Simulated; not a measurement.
# WSe2 (layers cut from the bulk crystal): band gap by G0W0 on PBEsol, part 2 of 2

Aim: the quasiparticle gap of WSe2 (layers cut from the bulk crystal), starting from PBEsol.

PBEsol, then G0W0 on it, plane waves, PAW. Known limits of the many-body steps: finite bands, screening cutoff and k mesh; no spin-orbit coupling in G0W0; screening cutoff under 40 eV in some runs.

So far. Step 2 (Relaxing the structure): The program's warnings for this run: band table not solved further. Step 3 (The PBEsol band structure): Over mesh and path the gap is 1.648 eV, from k = (0.333, 0.333, 0.000) to k = (0.167, 0.167, 0.000). The least direct gap found is 1.813 eV, at k = (0.333, 0.333, 0.000). The program's warnings for this run: xc potential rough in thin density.

## (4) One-shot GW

G0W0 replaces the xc potential by a self-energy built once from the orbitals of the start. Levels are corrected in the window of bands that the input names, at points of the mesh.

This step: G0W0 on PBEsol, plane waves, PAW; PAW set soft_1.

Input file input.yaml:

```yaml
crystal:
  lattice:
    - [3.2404767544, 0.0, 0.0]
    - [-1.6202383772, 2.8063351897, 0.0]
    - [0.0, 0.0, 29.9]
  atoms:
    - { symbol: Se, position: [0.3333333333, 0.6666666667, 0.4437964158] }
    - { symbol: W, position: [0.6666666667, 0.3333333333, 0.5] }
    - { symbol: Se, position: [0.3333333333, 0.6666666667, 0.5562035842] }
  periodic: [true, true, false]
kpoints:
  mp_grid: { grid: [6, 6, 1] }
hamiltonian:
  xc: pbesol
  pseudopotentials: { kind: paw, paw: { folder: soft_1 }, xc_functional: pbe }
scf:
  occupations: { method: fixed }
  convergence: { dr2_threshold: 1.0e-10 }
gw:
  n_empty_bands: 361
  ecut_chi: 70.0
  qp_bands: [v2, c2]
  qp_kpoints: band_edges
  screening: { model: contour_deformation }
```

On the command line:

```console
> dft run input.yaml --threads 2 --pin off --max-ram 92160MiB --backend cuda --events-out ev --progress --plain --runs-dir out --devices 1 --max-vram 13GiB
```

Numbers of over 12 decimals in the logs are rounded to 6 here.

Output:

```text
GPUs: using 1 of 1 available (devices: 1).
[...]
GPU FFT provider: cuFFT
GPU libraries: cuBLAS 13.8.2, cuFFT 12.4.0, cuSOLVER 12.3.4
Crystal: 3 atoms, lattice volume = 271.907 Å³
Basis set: ecut = 420 eV, 5415 PW (Γ)
Bands: 28, of which v1, the nominal top of the filled ones, is band 23 counted from 1 (22 counted from 0)
Symmetry: 12 space group operations
[...]
k-points: 7 of 36 (time reversal used)
[...]
GPU buffer pool allocated for 115200 grid points (all kernels)
[...]
SCF iter  11: F=-21107.748075 eV  HF=-21107.748075 eV  |F-HF|=1.24e-10  |Δ(HF+E_count)|=  7.13e-10  Δρ=4.03e-8  dr2=9.52e-12  ethr=1.00e-12  ⟨swp⟩=17.7  Hψ=1229  notcnv=0
SCF 1 converged in 11 iterations: F = -21107.748075 eV  dr2 = 9.52e-12
[...]
NSCF: frozen V_eff on 7 k-points
the band table was solved once the SCF had ended and its energy, with any forces and stress, was formed, with the checks that follow a solve (1202 applications of the Hamiltonian). They found nothing against the state; the energy, forces and stress were not computed again (output.eigenvalues in the input reference)
[...]
G₀W₀ screening: q 1/7
[... further progress lines ...]
SCF converged after 11 iterations
Free energy (F): -21107.748075 eV
[...]
Internal energy: -21107.748075 eV  (E = F + TS)
E sigma→0 (E₀):  -21107.748075 eV
Fermi energy:    -5.104427 eV
[...]
--- Band table (eV; the first three rows and the last of 7) ---
  k-point 0: bands = [... 19 lower, -7.3968, -6.2088, -6.2088, -5.6260, -1.9586 (-1.9585°), -1.9586 (-1.9585°), -1.7862, -1.7862, ... 1 higher]
  k-point 1: bands = [... 19 lower, -6.9814, -6.8396, -6.4237, -5.7785, -2.9769, -2.4419, -2.2635, -1.3535, ... 1 higher]
  k-point 2: bands = [... 19 lower, -7.7367, -7.1632, -6.4390, -6.1803, -2.9488, -2.6479, -1.7650, -0.6890, ... 1 higher]
  k-point 6: bands = [... 19 lower, -8.8721, -8.5347, -7.5534, -5.1044, -3.2913, -2.3551, -1.4215, 0.1563, ... 1 higher]
  ° read free of the cell's end (the report's vacuum.weakly_bound_levels)
--- G₀W₀: contour deformation, 7 samples at zero and on the imaginary axis and 2 off it, 36 q-points, 361 empty bands' worth ---
  eigenvalues of the whole cell's RPA ε∞ on this k-mesh (on a slab, of 1 + 4πα/V) = 1.1804, 4.1257, 4.1257; static W/v taken at q = 0 is 0.451057
  gw.qp_kpoints: band_edges: 7 of 7 stored k-points solved, in 1 pass; an edge of the gap read off the rows below is read off those points alone
    ik  band        ε_KS         Σx   Σc(E_QP)       V_xc       Z   E_QP_lin       E_QP  E_QP is
     0    22     -6.2088   -20.1444     1.2689   -18.7922  0.7387    -6.2924    -6.2921  root
     0    23     -5.6260   -18.0455     0.9140   -16.9872  0.7348    -5.7707    -5.7702  root
     0    24     -1.9586   -13.8485    -3.7810   -18.3286  0.7370    -1.2431    -1.2595  root
     0    25     -1.9586   -13.8485    -3.7810   -18.3286  0.7370    -1.2431    -1.2595  root
     1    22     -6.4237   -17.9677     1.8676   -15.7484  0.7423    -6.7789    -6.7754  root
     1    23     -5.7785   -18.7291     1.0283   -17.5893  0.7316    -5.8901    -5.8899  root
     1    24     -2.9769   -12.6370    -3.5066   -16.7237  0.7431    -2.3869    -2.3968  root
     1    25     -2.4419   -13.6835    -3.8514   -18.2593  0.7462    -1.7014    -1.7174  root
     2    22     -6.4390   -18.3954     1.3430   -16.9112  0.7243    -6.5807    -6.5801  root
     2    23     -6.1803   -19.0904     1.6938   -17.1851  0.7373    -6.3929    -6.3918  root
     2    24     -2.9488   -13.3980    -3.7795   -17.7938  0.7357    -2.3208    -2.3325  root
     2    25     -2.6479   -15.3620    -3.9107   -19.9768  0.7264    -1.9272    -1.9438  root
     3    22     -6.1587   -17.7982     1.4146   -16.1365  0.7368    -6.4074    -6.4058  root
     3    23     -5.8752   -18.4051     1.6798   -16.4652  0.7448    -6.1370    -6.1353  root
     3    24     -2.4489   -16.6426    -4.3555   -21.7676  0.7161    -1.6571    -1.6794  root
     3    25     -2.1927   -14.4439    -4.3184   -19.4229  0.7164    -1.5137    -1.5322  root
     4    22     -6.4199   -18.3036     2.0205   -15.9216  0.7405    -6.7851    -6.7814  root
     4    23     -5.9055   -19.4625     1.1960   -18.1797  0.7291    -5.9925    -5.9923  root
     4    24     -3.4567   -12.9455    -3.3772   -16.8980  0.7450    -2.8726    -2.8813  root
     4    25     -2.5148   -14.6025    -4.0467   -19.3269  0.7256    -1.8200    -1.8370  root
     5    22     -7.1743   -18.8038     2.2986   -16.1534  0.7241    -7.5306    -7.5261  root
     5    23     -5.6191   -18.4549     0.9706   -17.3686  0.7355    -5.7350    -5.7347  root
     5    24     -2.8470   -14.5058    -3.7354   -18.8812  0.7320    -2.1942    -2.2070  root
     5    25     -2.0632   -16.0128    -4.5962   -21.3531  0.7091    -1.2933    -1.3191  root
     6    22     -7.5534   -19.5211     2.4514   -16.7542  0.7110    -7.8729    -7.8689  root
     6    23     -5.1044   -18.4766     0.5118   -17.9051  0.7367    -5.1642    -5.1641  root
     6    24     -3.2913   -15.5878    -3.6661   -19.9656  0.7331    -2.5654    -2.5796  root
     6    25     -2.3551   -12.5017    -3.9384   -17.0946  0.7428    -1.6872    -1.7007  root
```

Wall time 20 s (1 × NVIDIA H100 80GB HBM3 (shared by 6 runs) with 2 threads of AMD EPYC 7R13 (Zen 3), shared host); peak memory 1.6 GiB; 20 s of CPU time.

Numbers from this step:

```
bands summed                                    : 384
plane waves in the screening matrix             : 353
q-points in the mesh                            : 36
G0W0 gap over the corrected points              : 2.283 eV
k of the valence top                            : 0.3333, 0.3333, 0
k of the conduction bottom                      : 0.1667, 0.1667, 0
starting gap on the mesh                        : 1.648 eV
Z at the valence top                            : 0.7367
Z at the conduction bottom                      : 0.7450
least direct G0W0 gap over the corrected points : 2.585 eV
```

Over all 7 irreducible mesh points the G0W0 gap is 2.283 eV, from k = (0.333, 0.333, 0.000) to k = (0.167, 0.167, 0.000). The PBEsol gap of this run on the mesh is 1.648 eV. The two states that bound the G0W0 gap lie that far apart at the start, so the correction of the gap is 2.283 − 1.648 = +0.635 eV.

Labels follow the order of the start: v1 is the top filled band, c1 the lowest empty one; levels that stay degenerate share a row, the window can cut a multiplet, doubted levels are not marked in this list, bands outside the window were not corrected, and the list may be a part of the corrected levels. The levels before and after the correction (eV, zero at the valence-band top of each column):

|  | conduction bottom | valence top |
| --- | --- | --- |
| Kohn-Sham | 1.65 | 0.00 |
| G0W0 | 2.28 | 0.00 |

|  | level | occupation | energy (eV) |
| --- | --- | --- | --- |
| Kohn-Sham | (0.167 0.167 0) v2 | 2 | -1.315 |
| Kohn-Sham | (0.167 0.167 0) v1 | 2 | -0.801 |
| Kohn-Sham | (0.167 0.167 0) c1 | 0 | 1.648 |
| Kohn-Sham | (0.167 0.167 0) c2 | 0 | 2.590 |
| Kohn-Sham | (0.333 0.333 0) v2 | 2 | -2.449 |
| Kohn-Sham | (0.333 0.333 0) v1 | 2 | 0.000 |
| Kohn-Sham | (0.333 0.333 0) c1 | 0 | 1.813 |
| Kohn-Sham | (0.333 0.333 0) c2 | 0 | 2.749 |
| G0W0 | (0.167 0.167 0) v2 | 2 | -1.617 |
| G0W0 | (0.167 0.167 0) v1 | 2 | -0.828 |
| G0W0 | (0.167 0.167 0) c1 | 0 | 2.283 |
| G0W0 | (0.167 0.167 0) c2 | 0 | 3.327 |
| G0W0 | (0.333 0.333 0) v2 | 2 | -2.705 |
| G0W0 | (0.333 0.333 0) v1 | 2 | 0.000 |
| G0W0 | (0.333 0.333 0) c1 | 0 | 2.585 |
| G0W0 | (0.333 0.333 0) c2 | 0 | 3.463 |

The parts of the quasiparticle energy for the two states that bound the G0W0 gap, in eV on the run's own scale (QP = start + Σx + Σc − Vxc, with Σc at the quasiparticle energy):

| edge | k | band | start | Σx | Σc | Vxc | Z | QP |
| --- | --- | --- | --- | --- | --- | --- | --- | --- |
| valence top | (0.333, 0.333, 0.000) | 23 | −5.104 | −18.477 | 0.512 | −17.905 | 0.737 | −5.164 |
| conduction bottom | (0.167, 0.167, 0.000) | 24 | −3.457 | −12.945 | −3.377 | −16.898 | 0.745 | −2.881 |

## (5) Spin-orbit coupling

This run has two-component orbitals with spin-orbit coupling.

This step: DFT, PBEsol with spin-orbit coupling, plane waves, PAW; PAW set soft_1.

Input file input.yaml:

```yaml
crystal:
  lattice:
    - [3.2404767544, 0.0, 0.0]
    - [-1.6202383772, 2.8063351897, 0.0]
    - [0.0, 0.0, 29.9]
  atoms:
    - { symbol: Se, position: [0.3333333333, 0.6666666667, 0.4437964158] }
    - { symbol: W, position: [0.6666666667, 0.3333333333, 0.5] }
    - { symbol: Se, position: [0.3333333333, 0.6666666667, 0.5562035842] }
  periodic: [true, true, false]
kpoints:
  mp_grid: { grid: [6, 6, 1] }
  band_path:
    path:
      - [0.0, 0.0, 0.0]
      - [0.5, 0.0, 0.0]
      - [0.3333333333, 0.3333333333, 0.0]
      - [0.1666666667, 0.1666666667, 0.0]
    npoints: 1
hamiltonian:
  xc: pbesol
  pseudopotentials: { kind: paw_fr, paw: { folder: soft_1 }, xc_functional: pbe }
scf:
  occupations: { method: fixed }
  n_extra_bands: 10
magnetization:
  noncollinear: true
  spin_orbit: true
output:
  eigenvalues: true
  forces: true
  stress: true
```

Output:

```text
[...]
GPUs: using 1 of 1 available (devices: 1).
[...]
non-collinear run that drives no moment, with spin-orbit: no starting moment large enough to seed its density (crystal.atoms[].spin), no starting occupations that ask for one, no magnetisation constraint and no magnetic field, so the semilocal B_xc is pinned to zero
[...]
GPU FFT provider: cuFFT
GPU libraries: cuBLAS 13.8.2, cuFFT 12.4.0, cuSOLVER 12.3.4
Crystal: 3 atoms, lattice volume = 271.907 Å³
Basis set: ecut = 420 eV, 5415 PW (Γ), exchange–correlation on 48×48×400 points (8 copies of the dense FFT grid, shifted against one another)
Bands: 56, of which v1, the nominal top of the filled ones, is band 46 counted from 1 (45 counted from 0)
Symmetry: 12 space group operations + 12 with time reversal
[...]
k-points: 7 of 36 (time reversal used)
Projection manifold: j_resolved (fully-relativistic pseudo-atomic orbitals)
[...]
GPU buffer pool allocated for 115200 grid points (all kernels)
[...]
SCF iter   1: F=—  HF=-21132.588890 eV  |F-HF|=—  |Δ(HF+E_count)|=         —  Δρ=1.64e-2  dr2=1.34e0  dr2_m=0.00e0 (ungated)  ethr=2.91e-3  |M|=0.00e0 ∫|m|=0.00e0 μB  |m|>n=0.0e0 m-floor=0.0e0 τ_xc=0.0e0  β_m=0.30  ⟨swp⟩=1.9  Hψ=2468  notcnv=0  defer=35
[...]
spin=Noncollinear: Resta preconditioning applied to the charge; magnetization (m_x, m_y, m_z) channels mix plain (no charge-response kernel on spin).
SCF iter   2: F=—  HF=-21132.324578 eV  |F-HF|=—  |Δ(HF+E_count)|=   2.64e-1  Δρ=1.15e-2  dr2=3.67e-1  dr2_m=0.00e0 (ungated)  ethr=2.91e-3  |M|=0.00e0 ∫|m|=0.00e0 μB  |m|>n=0.0e0 m-floor=0.0e0 τ_xc=0.0e0  β_m=0.45  ⟨swp⟩=3.7  Hψ=592  notcnv=0  defer=36
[...]
SCF iter   9: F=-21132.193022 eV  HF=-21132.193022 eV  |F-HF|=6.13e-8  |Δ(HF+E_count)|=   3.37e-7  Δρ=2.23e-6  dr2=2.80e-8  dr2_m=0.00e0 (ungated)  ethr=2.17e-10  |M|=0.00e0 ∫|m|=0.00e0 μB  |m|>n=0.0e0 m-floor=0.0e0 τ_xc=0.0e0  ⟨swp⟩=29.1  Hψ=3426  notcnv=0
SCF 1 converged in 9 iterations: F = -21132.193022 eV  dr2 = 2.80e-8
[...]
SCF converged after 9 iterations
Magnetization: |M| = 0.0000 μB,  M = (+0.0000, +0.0000, +0.0000) μB
Absolute magnetization: 0.0000 μB (∫|m|)
  site 0: m = (+0.0000, +0.0000, +0.0000) μB, |m| = 0.0000 μB  (R = 1.04 Å)
  site 1: m = (+0.0000, +0.0000, +0.0000) μB, |m| = 0.0000 μB  (R = 1.04 Å)
  site 2: m = (+0.0000, +0.0000, +0.0000) μB, |m| = 0.0000 μB  (R = 1.04 Å)
Free energy (F): -21132.193022 eV
[...]
Internal energy: -21132.193022 eV  (E = F + TS)
E sigma→0 (E₀):  -21132.193022 eV
Fermi energy:    -4.868096 eV
[...]
--- Forces (eV/Å), atoms counted from 1 ---
  atom   1  Se    -0.00000000     0.00000000    -0.07817884
  atom   2  W      0.00000000    -0.00000000     0.00000000
  atom   3  Se    -0.00000000     0.00000000     0.07817884
  max |Σ_I F_I| component: 1.10e-16 eV/Å
--- 2D stress c σ (N/m, compression-positive) ---
        1.575893       0.000000       0.000000
        0.000000       1.575893       0.000000
        0.000000       0.000000       0.000000
  P = ½ c Tr σ = 1.5759 N/m
--- Band table (eV; the first three rows and the last of 7) ---
  k-point 0: bands = [... 42 lower, -6.0205, -6.0205, -5.5174, -5.5174, -2.1318, -2.1318, -1.8602 (-1.8602°), -1.8602 (-1.8602°), ... 6 higher]
  k-point 1: bands = [... 42 lower, -6.4004, -6.4004, -5.7181, -5.7181, -2.9788, -2.9788, -2.4270, -2.4270, ... 6 higher]
  k-point 2: bands = [... 42 lower, -6.4839, -6.4839, -6.0899, -6.0899, -2.9950, -2.9950, -2.6020, -2.6020, ... 6 higher]
  k-point 6: bands = [... 42 lower, -7.6023, -7.5248, -5.3100, -4.8681, -3.3487, -3.2925, -2.3170, -2.3140, ... 6 higher]
  ° read free of the cell's end (the report's vacuum.weakly_bound_levels)
```

Wall time 7.6 s (1 × NVIDIA H100 80GB HBM3 (shared by 6 runs) with 2 threads); peak memory 1.1 GiB.

Numbers from this step:

| Item | Value |
| --- | --- |
| gap | 1.326 eV |
| valence top at | K |
| conduction bottom at | k = (0.167, 0.167, 0.000) |
| least direct gap | 1.519 eV |
| cell height | 29.9 Å |
| thickness between outer atoms | 3.361 Å |
| ionisation potential (top face) | 4.868 eV |
| electron affinity (top face) | 3.542 eV |

Over mesh and listed points the gap is 1.326 eV, from k = (0.333, 0.333, 0.000) to k = (0.167, 0.167, 0.000). The least direct gap found is 1.519 eV, at k = (0.333, 0.333, 0.000). PBEsol+SOC against PBEsol: 1.326 − 1.648 = −0.322 eV, with the same mesh, set of files (read in its fully relativistic form for the spin-orbit run) and cutoff, and both edges at the same k points. The spin-orbit run sees mesh and listed points alone, so its gap is an upper bound: the coupling can move an edge off these points, the more so as this crystal has no centre of inversion, and the change over the zone, its sign included where it is small, is not known.

## (6) The runs together

Each gap is the least one over the points named; times are wall times on shared hosts, not benchmarks. A G0W0 time includes the run's own self-consistent start. Runs with listed points see these and the mesh alone, so an edge that moves elsewhere is missed. Rows marked * are further runs, not shown as steps, whose inputs differ from the G0W0 step on the same start in the columns given; solver thresholds can differ too.

| level | mesh | files, cutoff | bands summed, screening | points | gap (eV) | valence top | conduction bottom | least direct gap (eV) | time |
| --- | --- | --- | --- | --- | --- | --- | --- | --- | --- |
| PBEsol | 6×6×1 | soft_1 PAW, 420 eV | - | mesh and path | 1.648 | (0.333, 0.333, 0.000) | (0.167, 0.167, 0.000) | 1.813 | 6 s |
| PBEsol+SOC | 6×6×1 | soft_1 PAW, 420 eV | - | mesh and listed points | 1.326 | (0.333, 0.333, 0.000) | (0.167, 0.167, 0.000) | 1.519 | 7.6 s |
| G0W0@PBEsol* | 6×6×1 | soft_1 PAW, 420 eV | 167, 38 eV | all 7 irreducible mesh points | 2.246 | (0.333, 0.333, 0.000) | (0.167, 0.167, 0.000) | 2.610 | 10 s |
| G0W0@PBEsol | 6×6×1 | soft_1 PAW, 420 eV | 384, 70 eV | all 7 irreducible mesh points | 2.283 | (0.333, 0.333, 0.000) | (0.167, 0.167, 0.000) | 2.585 | 20 s |

## (7) What came out

* PBEsol gap over mesh and path: 1.648 eV, from k = (0.333, 0.333, 0.000) to k = (0.167, 0.167, 0.000)
* G0W0@PBEsol gap over all 7 irreducible mesh points: 2.283 eV, from k = (0.333, 0.333, 0.000) to k = (0.167, 0.167, 0.000)
* PBEsol+SOC gap over mesh and listed points: 1.326 eV
* GW settings: 6×6×1 mesh, 361 empty bands, screening to 70 eV, PAW set soft_1 files
* known limits: finite bands, screening cutoff and k mesh; no spin-orbit coupling in G0W0; screening cutoff under 40 eV in some runs

In words: Over all 7 irreducible mesh points the G0W0 gap is 2.283 eV, from k = (0.333, 0.333, 0.000) to k = (0.167, 0.167, 0.000). The PBEsol gap of this run on the mesh is 1.648 eV. The two states that bound the G0W0 gap lie that far apart at the start, so the correction of the gap is 2.283 − 1.648 = +0.635 eV. The valence state moves by −5.164 − (−5.104) = −0.060 eV and the conduction state by −2.881 − (−3.457) = +0.576 eV, on the run's own scale; with 167 bands the edge states move by +0.257 and +0.856 eV, so the split between the edges depends on the bands and cutoff. Both edges that PBEsol shows over mesh and path lie at k points where levels were corrected. Levels at other points were not corrected, so a lower G0W0 gap elsewhere in the zone is not ruled out. From 167 bands and 38 eV to 384 bands and 70 eV the gap moves by 2.283 − 2.246 = +0.037 eV; bands and screening cutoff rise together, so their parts are not told apart. Two runs can't test a law of convergence, so the limit is not known. PBEsol+SOC against PBEsol: 1.326 − 1.648 = −0.322 eV, with the same mesh, set of files (read in its fully relativistic form for the spin-orbit run) and cutoff, and both edges at the same k points. The spin-orbit run sees mesh and listed points alone, so its gap is an upper bound: the coupling can move an edge off these points, the more so as this crystal has no centre of inversion, and the change over the zone, its sign included where it is small, is not known. What spin-orbit coupling does to the G0W0 levels was not computed, so no sum with the G0W0 gap is formed. The G0W0 runs are scalar-relativistic. No pair of G0W0 runs that differ in the mesh alone is shown (6×6×1 is a supercell whose nearest images lie 19 Å apart), so the error from the mesh is not known here. G0W0 is shown with one set of atomic data (soft_1 PAW), so the error from the files is not known here. A screening cutoff under 40 eV is crude: G0W0@PBEsol with 167 bands at 38 eV.

[Paths, hosts, dates, memory and timing lines, banners, echoed tables and standing remarks are left out of the program output.]

[Logs are printed without paths, hosts, clocks, repeated set-up lines and the standing remarks that a program may print on its own settings, such as how far it seeks lower states.]

[Runs of the session that timed out or met a known fault of the program may be left out.]

[Cells called generated may have been cut or substituted from an entry of the Crystallography Open Database or the Materials Project.]

[Hosts, paths, dates, database ids (printed as entryN), source tags and the programs' standing remarks are cut or masked in the printed files.]
